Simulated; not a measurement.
The system is BaMn2Sb2, space group I4/mmm.

The structure is tetragonal, space group I4/mmm (No. 139). The conventional cell has a = 4.530 Å, b = 4.530 Å, c = 12.944 Å, α = 90.00°, β = 90.00°, γ = 90.00°. Nearest to Ba lie 8 Sb at 3.66 Å and 8 Mn at 3.95 Å. Nearest to Mn lie 4 Sb at 2.70 Å and 4 Mn at 3.20 Å and 4 Ba at 3.95 Å. Nearest to Sb lie 4 Mn at 2.70 Å and 1 Sb at 3.53 Å and 4 Ba at 3.66 Å. Farther neighbours are not listed.

```xyz
5
Lattice="-2.2652 2.2652 6.4719 2.2652 -2.2652 6.4719 2.2652 2.2652 -6.4719" Properties=species:S:1:pos:R:3 pbc="T T T"
Ba    0.0000    0.0000    0.0000
Mn    0.0000    2.2652    3.2360
Mn    2.2652    0.0000    3.2360
Sb    0.0000    0.0000    8.2353
Sb    0.0000    0.0000    4.7085
```

Level of theory: LDA; plane-wave spin-polarised DFT, collinear, default PAW files, self-consistent single point. Settings: cutoff 420 eV, 14×14×14 k-mesh, Fermi-Dirac occupations, smearing width 0.1 eV, search for lower states off, initial order antiferro +-, supercell matrix ([1, 0, 0], [0, 1, 0], [0, 0, 1]), start orbitals atoms, PAW set soft 2, starting moments 0 3.5 -3.5 0 0 μB. Functional: LDA. The cell is a computed entry of a database, at its computed volume; whether it is the phase that this substance takes at low temperature was not checked, so the results belong to this structure alone. The program's own search for lower states was off in the run that this rests on.

Q: What does the calculation give for the site moment?

Opposed moments of equal size cancel, so the cell has no net moment. Symmetry leaves 3 kinds of site among the 5 atoms, and equivalent atoms carry values of equal size. Of the site moment by atom, the largest in size is 3.52 μB, on Mn2.

Site moment by atom:

| atom | site moment (μB) |
| --- | --- |
| Ba1 | 0.00 |
| Mn2 | 3.52 |
| Mn3 | -3.52 |
| Sb4 | 0.00 |
| Sb5 | 0.00 |

Run time: 2.2 min on 4 threads of Arm Neoverse V1, shared host (SCF, LDA, spin-polarised, BaMn2Sb2, 5 atoms, k-mesh 14×14×14, cutoff 420 eV).

[Logs and program files are shortened in this print: banners, set-up blocks, solver, clock and traceback lines can be left out without a mark of their own.]

[Logs are printed without paths, hosts, clocks, repeated set-up lines and the standing remarks that a program may print on its own settings, such as how far it seeks lower states.]

[Hosts, paths, dates, database ids (printed as entryN), source tags and the programs' standing remarks are cut or masked in the printed files.]

[Where a cell is said to come from a database of computed structures, the database is the Materials Project.]
